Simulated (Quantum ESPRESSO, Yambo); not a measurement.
# Excitons of NaC (Immm): kernels and approximations, part 3 of 3

Wanted: excitons and ε₂ of NaC (Immm), with cost.

Quantum ESPRESSO 7.5 and Yambo 5.3.0; PBE and many-body steps on it, plane waves. Known limits of the many-body steps: not at the basis limit; bindings not settled in the k mesh.

So far. Step 10 (Finite momentum (q 3)): The lowest state lies at 4.634 eV.

## (12) Solver that the build lacks

Level of this step: Bethe-Salpeter equation on PBE with a scissors shift, plane waves, norm-conserving pseudopotentials (Yambo).

bse10.in

```
optics
bss
bse
em1s
dipoles
rim_cut
RandQpts= 1000000
RandGvec= 1 RL
Chimod= "HARTREE"
BSKmod= "SEX"
BSEmod= "resonant"
BSSmod= "s"
BSENGexx= 30 Ry
BSENGBlk= 6 Ry
% BSEQptR
 1 | 1 |
%
% BSEBands
 11 | 15 |
%
% BEnRange
 0 | 9 | eV
%
% BDmRange
 0.1 | 0.1 | eV
%
BEnSteps= 181
% BLongDir
 1 | 0 | 0 |
%
% BndsRnXs
 1 | 62 |
%
NGsBlkXs= 6 Ry
% LongDrXs
 1 | 1 | 1 |
%
% KfnQP_E
 2.116 | 1.0 | 1.0 |
%
WRbsWF
```

Run with:

```console
OMP_NUM_THREADS=1 mpirun -n 4 yambo -F bse10.in -J bse10,bse3_W -C bse10 > bse10.log
```

The program printed:

```text
 Yambo, version 5.3.0

 [02] CORE Variables Setup
 =========================

  [... cell, symmetries and grids as in the set-up ...]

  [02.05] Energies & Occupations
  ==============================

  [X] === General ===
  [X] Electronic Temperature                        :  0.000000  0.000000 [eV K]
  [X] Bosonic    Temperature                        :  0.000000  0.000000 [eV K]
  [X] Finite Temperature mode                       : no
  [X] El. density                                   :  0.36004E+24 [cm-3]
  [X] Fermi Level                                   :  1.274776 [eV]

  [X] === Gaps and Widths ===
  [X] Conduction Band Min                           :  3.485024 [eV]
  [X] Valence Band Max                              :  0.000000 [eV]
  [X] Filled Bands                                  :  13
  [X] Empty Bands                                   :   14  119
  [X] Direct Gap                                    :  3.516905 [eV]
  [X] Direct Gap localized at k                     :  3
  [X] Indirect Gap                                  :  3.485024 [eV]
  [X] Indirect Gap between kpts                     :  11   3
  [X] Last valence band width                       :  0.696901 [eV]
  [X] 1st conduction band width                     :  2.361119 [eV]

 [03] Transferred momenta grid and indexing
 ==========================================

 IBZ Q-points                                      :  18
 BZ  Q-points                                      :   64

 K/Q-points units:
 rlu = crystal or reduced units; cc = cartesian coordinates; iku = interal k-units

 Q [ 1]         [rlu]:  0.000000  0.000000  0.000000
 Q [ 2]         [rlu]:  0.17156E-16 -0.73269E-18  0.25000
 Q [ 3]         [rlu]: -0.79274E-16  0.46428E-16 -0.50000
[...]
[K+QP] Fermi Level                                :  0.000000 [eV]

  [K+QP] === Gaps and Widths ===
  [K+QP] Conduction Band Min                        :  5.601024 [eV]
  [K+QP] Valence Band Max                           :  0.000000 [eV]
  [K+QP] Filled Bands                               :  13
  [K+QP] Empty Bands                                :   14  119
  [K+QP] Direct Gap                                 :  5.632905 [eV]
  [K+QP] Direct Gap localized at k                  :  3
  [K+QP] Indirect Gap                               :  5.601024 [eV]
  [K+QP] Indirect Gap between kpts                  :  11   3
  [K+QP] Last valence band width                    :  0.696901 [eV]
  [K+QP] 1st conduction band width                  :  2.361119 [eV]

  [coarse-grid] Minimum Bare Gap        [ev]:  3.485024
  [coarse-grid] Minimum Gap Correction  [ev]:  2.116000

  Eqp @ K [ 1]
  -50.00723 -49.99749 -21.96872 -21.96472 -21.95539 -21.93693 -21.92001 -21.89272
  -11.88431  -2.65048  -1.56168  -0.78811  -0.69690   6.53078   7.79171   7.95860
   11.28255  12.60451  12.97135  13.12428  13.60977  14.19218  16.03259  16.04359
[...]
Eqp @ K [ 2]
[...]
Eqp @ K [ 3]
[...]
Eqp @ K [ 8]
[...]
Eqp @ K [ 9]
[...]
[... 19 further rows ...]
    9.13508   9.99062  11.39443  12.78490  16.06102  16.36286  17.44210  18.64096
   19.31349  19.99614  20.00289  20.34001  20.56033  21.33941  22.04146  23.43597

 [06] Dipoles
 ============

  [06.01] Setup: observables and procedures
  =========================================

  [WARNING] [r,Vnl^pseudo] included in position and velocity dipoles.

  [WARNING] In case H contains other non local terms, these are neglected

 [07] Static Dielectric Matrix
 =============================

    [08.01.05.02] Main kernel loop
    ==============================

    [08.01.05.03] Wave-Function Phases
    ==================================

    [BSE] WF phases found       :  78.47222 [o/o]

   [08.01.06] BSE solver(s) @q1
   ============================

 [11] Game Over & Game summary
```

Hardware: 4 MPI ranks of Arm Neoverse V1, shared host.

The run ended normally, though the input holds a fault or crude settings.

The fault put into this input: solver that the build lacks.

## (13) Empty states on the mesh, 6×6×6 mesh, 39 bands

This step: Quantum ESPRESSO 7.5; DFT, PBE, plane waves, norm-conserving pseudopotentials.

pw.in

```
&control
  calculation = 'nscf'
  prefix = 'x'
  outdir = 'o'
  pseudo_dir = 'pseudo'
/
&system
  ibrav = 0
  nat = 4
  ntyp = 2
  ecutwfc = 76.0
  nbnd = 39
  force_symmorphic = .true.
/
&electrons
  conv_thr = 1e-9
  electron_maxstep = 80
  diago_full_acc = .true.
  diago_thr_init = 5e-6
/
ATOMIC_SPECIES
  Na 22.99 Na.upf
  C 12.011 C.upf
CELL_PARAMETERS angstrom
  -2.0946500000 2.6931000000 3.2003500000
  2.0946500000 -2.6931000000 3.2003500000
  2.0946500000 2.6931000000 -3.2003500000
ATOMIC_POSITIONS crystal
  Na 0.7545878557 0.7545878557 0.0000000000
  Na 0.2454121443 0.2454121443 0.0000000000
  C 0.6170913935 0.0000000000 0.6170913935
  C 0.3829086065 0.0000000000 0.3829086065
K_POINTS automatic
  6 6 6 0 0 0
```

Run with:

```console
OMP_NUM_THREADS=1 mpirun -n 4 pw.x -nk 4 -in pw.in > pw.out
```

The program printed:

```text
[banner, memory and clock lines left out]
Program PWSCF v.7.5 starts

     Atomic positions and unit cell read from directory:
     o/x.save/

     Message from routine setup:
     using ibrav=0 with symmetry is DISCOURAGED, use correct ibrav instead

     G-vector sticks info

     bravais-lattice index     =            0
     lattice parameter (alat)  =       8.8399  a.u.
     unit-cell volume          =     487.3242 (a.u.)^3
     number of atoms/cell      =            4
     number of atomic types    =            2
     number of electrons       =        26.00
[...]
k = 0.1861 0.1447 0.0000 (  5459 PWs)   bands (ev):

[...]
25.1818  25.3283  26.1822  26.3352  28.3117  28.6528  29.4562

          k = 0.3722 0.2895 0.0000 (  5449 PWs)   bands (ev):

[...]
10.6227  10.7330  11.0696  12.2802  14.4649  14.5900  15.6313  16.2696
    17.6814  18.9928  19.4366  20.0643  20.4801  21.1408  21.6310  22.9257
    23.0941  23.8538  25.6467  26.3759  26.8971  28.4639  29.4026

          k =-0.5583-0.4342 0.0000 (  5450 PWs)   bands (ev):

     [... further k-points ...]

     highest occupied, lowest unoccupied level (ev):     1.2673    4.7598

     XML data file, pseudopotentials, collected wavefunctions
```

Run time: 18 s. Hardware: 4 MPI ranks; peak memory 0.29 GiB.

Numbers from this step:

- gap: 3.492 eV
- k of the valence top: 0.1667, 0.1667, 0.3333
- k of the conduction bottom: 0, 0, -0.5
- least direct gap: 3.517 eV
- k points computed: 46
- lowest point of the top converged band, above the valence top: 25.90 eV

On this mesh the gap is 3.492 eV.

## (14) Conversion and set-up

This step: Yambo 5.3.0; conversion and set-up on PBE, plane waves, norm-conserving pseudopotentials.

Run with:

```console
(cd o/x.save; p2y > p2y.log; mv SAVE ../..); yambo > setup.log
```

The program printed:

```text
 Yambo, version 5.3.0

 [02] CORE Variables Setup
 =========================

  [02.01] Unit cells
  ==================

  Cell kind             :  Unknown
  Atoms in the cell     :  Na  C
  number of Na atoms    :  2
  number of C  atoms    :  2

  List of atomic masses
  Mass of Na    :  22.99000
  Mass of C     :  12.01100

  List of atomic coordinates    : [cc]
  Na1       :  0.30047E-16 -0.11768E-15   9.1272      order 1
  Na2       : -0.42860E-16 -0.23572E-16   2.9684      order 2
  C1       : -0.18342E-15   6.2810      0.22644E-15  order 3
[...]
Q [ 1]         [rlu]:  0.000000  0.000000  0.000000
 Q [ 2]         [rlu]:  0.33039E-16 -0.22091E-16  0.16667
 Q [ 3]         [rlu]:  0.21116E-16  0.78116E-18  0.33333
[...]
Q [ 8]         [rlu]:  0.33316E-16  0.16667     -0.50000
 Q [ 9]         [rlu]:  0.32796E-16  0.16667     -0.33333
 Q [10]         [rlu]:  0.32796E-16  0.16667     -0.16667
     [... 34 further rows ...]
 Q [45]         [rlu]:  0.333333 -0.333333 -0.333333
 Q [46]         [rlu]:  0.500000  0.500000 -0.500000

  [03.01] X indexes
  =================

   [03.01.01] Sigma indexes
   ========================

 [06] Game Over & Game summary
```

## (15) k mesh (6×6×6)

This step: Bethe-Salpeter equation on PBE with a scissors shift, plane waves, norm-conserving pseudopotentials.

bse12.in, as its differences from bse10.in of step 12:

```diff
@@ -11,5 +11,5 @@
 BSEmod= "resonant"
-BSSmod= "s"
+BSSmod= "d"
 BSENGexx= 30 Ry
-BSENGBlk= 6 Ry
+BSENGBlk= 4 Ry
 % BSEQptR
@@ -31,5 +31,5 @@
 % BndsRnXs
- 1 | 62 |
+ 1 | 39 |
 %
-NGsBlkXs= 6 Ry
+NGsBlkXs= 4 Ry
 % LongDrXs
```

Run with:

```console
OMP_NUM_THREADS=1 mpirun -n 4 yambo -F bse12.in -J bse12 -C bse12 > bse12.log
```

The program printed:

```text
 Yambo, version 5.3.0

 [02] CORE Variables Setup
 =========================

  [... cell, symmetries and grids as in the set-up ...]

  [02.05] Energies & Occupations
  ==============================

  [X] === General ===
  [X] Electronic Temperature                        :  0.000000  0.000000 [eV K]
  [X] Bosonic    Temperature                        :  0.000000  0.000000 [eV K]
  [X] Finite Temperature mode                       : no
  [X] El. density                                   :  0.36004E+24 [cm-3]
[...]
[08.01.04] Independent Particles properties @q1
   ===============================================

   ==========================================================

   [BSE] Exchange components :  1377
   [BSE] Correlation components :    67   597

    [08.01.05.01] Screened interaction header I/O
    =============================================

    [08.01.05.02] Main kernel loop
    ==============================

    [08.01.05.03] Wave-Function Phases
    ==================================

    [BSE] WF phases found       :  88.85870 [o/o]

   [08.01.06] BSE solver(s) @q1
   ============================

   [08.01.07] Diago Solver @q1
   ===========================

 [11] Game Over & Game summary
```

This step gave:

```yaml
transitions_in_the_window: 1296
direct_gap_of_the_transition_levels: 5.633 eV
lowest_state: 4.200 eV
first_strong_exciton_over_a_fiftieth_of_the_strongest_listed: 5.262 eV
binding_of_the_lowest_state_below_the_direct_gap: 1.433 eV
coulomb_term_of_one_mesh_cell: 0.6715 eV
```

The lowest state lies at 4.200 eV, 1.433 eV under the direct gap.

The ε₂ has structure finer than the step of the table below, so its rows give means over 0.2 eV, whole bins alone (the curve runs from 0 to 9 eV). Peaks (eV: height): BSE 6.00: 2.67, 6.45: 1.24; no electron-hole interaction 7.45: 1.16, 8.15: 1.50, 8.55: 1.34.

Field along x; broadening 0.1 eV; transition window only. Limits: finite bands, cutoff and mesh. Table of ε₂ by photon energy; means over each step:

| photon energy (eV) | BSE | no electron-hole interaction |
| --- | --- | --- |
| 0.2 | 0.00225 | 0.00151 |
| 0.4 | 0.00240 | 0.00159 |
| 0.6 | 0.00257 | 0.00168 |
| 0.8 | 0.00276 | 0.00177 |
| 1.0 | 0.00296 | 0.00188 |
| 1.2 | 0.00319 | 0.00199 |
| 1.4 | 0.00345 | 0.00211 |
| 1.6 | 0.00375 | 0.00225 |
| 1.8 | 0.00408 | 0.00240 |
| 2.0 | 0.00446 | 0.00257 |
| 2.2 | 0.00490 | 0.00275 |
| 2.4 | 0.00541 | 0.00296 |
| 2.6 | 0.00600 | 0.00319 |
| 2.8 | 0.00670 | 0.00345 |
| 3.0 | 0.00754 | 0.00375 |
| 3.2 | 0.00856 | 0.00408 |
| 3.4 | 0.00981 | 0.00446 |
| 3.6 | 0.0114 | 0.00491 |
| 3.8 | 0.0134 | 0.00542 |
| 4.0 | 0.0160 | 0.00603 |
| 4.2 | 0.0196 | 0.00675 |
| 4.4 | 0.0247 | 0.00762 |
| 4.6 | 0.0328 | 0.00868 |
| 4.8 | 0.0473 | 0.0100 |
| 5.0 | 0.0846 | 0.0117 |
| 5.2 | 0.241 | 0.0141 |
| 5.4 | 0.275 | 0.0175 |
| 5.6 | 0.405 | 0.0235 |
| 5.8 | 0.909 | 0.0396 |
| 6.0 | 2.19 | 0.0891 |
| 6.2 | 1.17 | 0.114 |
| 6.4 | 1.08 | 0.0995 |
| 6.6 | 0.893 | 0.137 |
| 6.8 | 0.855 | 0.270 |
| 7.0 | 0.966 | 0.634 |
| 7.2 | 0.850 | 0.851 |
| 7.4 | 0.886 | 1.05 |
| 7.6 | 0.892 | 0.983 |
| 7.8 | 0.594 | 1.11 |
| 8.0 | 0.446 | 1.19 |
| 8.2 | 0.472 | 1.43 |
| 8.4 | 0.357 | 1.14 |
| 8.6 | 0.203 | 1.25 |
| 8.8 | 0.0966 | 0.979 |

The window of bands is narrower than in the first exciton run, so this row is not like for like with it.

## (16) The runs together

| run | mesh | transitions | broadening (eV) | direct gap (eV) | lowest state (eV) | binding (eV) | mesh cell's term (eV) | tallest peak (eV) | height |
| --- | --- | --- | --- | --- | --- | --- | --- | --- | --- |
| excitons | 4×4×4 | 1024 | 0.1 | 5.633 | 4.114 | 1.519 | 1.000 | 5.90 | 7.76 |
| levels from G0W0 | 4×4×4 | 576 | 0.1 | 5.633 | 4.303 | 1.330 | 1.000 | 6.40 | 3.10 |
| triplet (no exchange term) | 4×4×4 | 576 | 0.1 | 5.633 | 3.406 | 2.227 | 1.000 | - | - |
| beyond Tamm-Dancoff | 4×4×4 | 576 | 0.1 | 5.633 | 4.056 | 1.577 | 1.000 | 5.90 | 4.23 |
| finite momentum (q 2) | 4×4×4 | 384 | 0.1 | - | 4.411 | - | - | 7.10 | 1.75 |
| finite momentum (q 3) | 4×4×4 | 384 | 0.1 | - | 4.634 | - | - | 4.65 | 2.94 |
| RPA with local fields (no direct term) | 4×4×4 | 1024 | 0.1 | 5.633 | - | - | - | 9.10 | 4.08 |
| k mesh (6×6×6) | 6×6×6 | 1296 | 0.1 | 5.633 | 4.200 | 1.433 | 0.672 | 6.00 | 2.67 |

## (17) Results

| Item | Value |
| --- | --- |
| excitons | lowest state 4.114 eV (not settled in the k mesh) |
| levels from G0W0 | lowest state 4.303 eV (not settled in the k mesh) |
| triplet (no exchange term) | lowest state 3.406 eV |
| beyond Tamm-Dancoff | lowest state 4.056 eV (not settled in the k mesh) |
| finite momentum (q 2) | lowest state 4.411 eV (not settled in the k mesh) |
| finite momentum (q 3) | lowest state 4.634 eV (not settled in the k mesh) |
| RPA with local fields (no direct term) | tallest peak 9.1 eV |
| k mesh (6×6×6) | lowest state 4.200 eV |

In words: On the 4×4×4 mesh the lowest exciton lies at 4.114 eV, 1.519 eV below the direct gap; one cell of the mesh carries a screened Coulomb term of 1.00 eV by a cubic estimate, rough for this lattice, so this binding is not shown settled. That state is dark or weak; the first strong one lies at 5.370 eV. Bindings below are those of the lowest state. Levels from G0W0, against «excitons (4×4×4)»: the lowest state moves by +0.189 eV (keys changed: BSEBands, BEnSteps, KfnQP_E, BEnRange and the band window). Triplet (no exchange term), against «excitons (4×4×4)»: the lowest state moves by −0.708 eV (keys changed: BSEBands, BSENGexx, BEnSteps, BEnRange and the band window). Triplets are dark. Beyond Tamm-Dancoff, against «excitons (4×4×4)»: the lowest state moves by −0.058 eV (keys changed: BSEBands, BSEmod, BEnSteps, BEnRange and the band window). Finite momentum (q 2), against «excitons (4×4×4)»: the lowest state moves by +0.297 eV (keys changed: BSEBands, BSEQptR, BEnSteps, BEnRange and the band window). Finite momentum (q 3), against «excitons (4×4×4)»: the lowest state moves by +0.520 eV (keys changed: BSEBands, BSEQptR, BEnSteps, BEnRange and the band window). RPA with local fields (no direct term), against «excitons (4×4×4)»: the tallest peak goes from 5.90 eV to 9.10 eV (keys changed: BSKmod, BSSmod and BSHayTrs). k mesh (6×6×6), against «excitons (4×4×4)»: the lowest state moves by +0.086 eV (keys changed: BndsRnXs, NGsBlkXs, BSEBands, BSENGBlk, BEnSteps, BEnRange, the mesh and the band window). A rigid shift treats all transitions alike. In the G0W0 table the openings from the upper filled bands to the empty bands at the same k run from +1.91 to +3.50 eV (median +2.70), where the shift is +2.12 eV, so peaks stand off by such differences. Lines within a few meV of each other can be one level split by numerical noise, or distinct levels. Screening is static and electronic alone, and only transitions inside the band window count.

[Paths, hosts, dates, memory and timing lines, banners, echoed tables and standing remarks are left out of the program output.]

[Logs are printed without paths, hosts, clocks, repeated set-up lines and the standing remarks that a program may print on its own settings, such as how far it seeks lower states.]

[Runs of the session that timed out or met a known fault of the program may be left out.]

[Hosts, paths, dates, database ids (printed as entryN), source tags and the programs' standing remarks are cut or masked in the printed files.]
